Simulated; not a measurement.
# As (R-3m, 2 atoms in the cell): pressure against volume, fitted and tested on a withheld row

The database entry behind the starting cell differs from later determinations by our own check (old inner coordinate), so it need not match the best structure at ambient conditions.

System: As (R-3m, 2 atoms in the cell), 2 As in the cell. From the study “Phonons of As (R-3m, 2 atoms in the cell) against volume”.

Method: DFT PBEsol, scalar-relativistic, plane waves, PAW; PAW set soft_1. Settings shared by all rows: cutoff 420 eV, 15×15×15 k-mesh. The PAW files were made for PBE; the program adapts parts of them to the functional of the run, but their partial waves stay those of PBE, an approximation that was not tested in this session. Only the zone centre was solved, so an instability at another wavevector cannot show here.

Each row is one cell with its response, relaxed at fixed volume as far as symmetry leaves anything free; energies are extrapolated to zero smearing, and E0 is that at rest; shape and atoms are relaxed in each cell where symmetry leaves them free; all runs use 15×15×15 k points and Methfessel-Paxton smearing of 0.2 eV.

Results; the value marked ? is withheld:

| volume (Å³/atom) | pressure (GPa) |
| --- | --- |
| 18.767 | 7.467 |
| 19.184 | 5.549 |
| 19.602 | 3.869 |
| 20.019 | 2.397 |
| 20.436 | 1.108 |
| 20.644 | 0.527 |
| 20.853 | 0.003 |
| 21.27 | -0.944 |
| 21.687 | -1.715 |
| 22.104 | ? |

Choose a law, fit it, and give the withheld pressure (volume = 22.104 Å³/atom).

**Law.** The bulk modulus is B = −dP/d ln V, and it changes with volume, so the pressure is fitted as a parabola in u = ln(V/20.644). In symbols, P = c0 + c1 u + c2 u², with pressure in GPa.

**Fit.** Least squares on 9 rows gives c0 = 0.53008, c1 = -54.8013 and c2 = 187.736.

| volume (Å³/atom) | u | computed | fit | computed − fit |
| --- | --- | --- | --- | --- |
| 18.767 | -0.095325 | 7.467 | 7.4599 | 0.0071 |
| 19.184 | -0.073348 | 5.549 | 5.5597 | -0.0107 |
| 19.602 | -0.051793 | 3.869 | 3.8720 | -0.0030 |
| 20.019 | -0.030743 | 2.397 | 2.3923 | 0.0047 |
| 20.436 | -0.010127 | 1.108 | 1.1043 | 0.0037 |
| 20.644 | 0 | 0.527 | 0.5301 | -0.0031 |
| 20.853 | 0.010073 | 0.003 | -0.0029 | 0.0059 |
| 21.27 | 0.029873 | -0.944 | -0.9395 | -0.0045 |
| 21.687 | 0.049288 | -1.715 | -1.7149 | -0.0001 |

At V = 20.644, where u = 0, the slope gives B = −dP/d ln V = 54.8 GPa. The fit crosses zero pressure at u = 0.01, V = 20.85 Å³/atom.

**Prediction.** At volume = 22.104 Å³/atom, u = 0.068334, so the law predicts -2.3381 GPa. The computed value is -2.328 GPa, 0.0101 above the prediction (0.4 % of it). The row lies beyond the fitted rows, so this is an extrapolation. The miss is 1.8 times the rms residual of the fit, 0.0055.

Wall times in the study that this comes from, which may hold more runs than are used here (PBEsol, As, 2 atoms, k-mesh 15×15×15, cutoff 420 eV), all on 4 threads of Intel Xeon at 2.70GHz, shared host:

| run | runs | wall time |
| --- | --- | --- |
| cell relaxation | 11 | 15 to 31 s each |
| DFPT phonons | 10 | 62 to 73 s each |

[Hosts, paths, dates, database ids (printed as entryN), source tags and the programs' standing remarks are cut or masked in the printed files.]
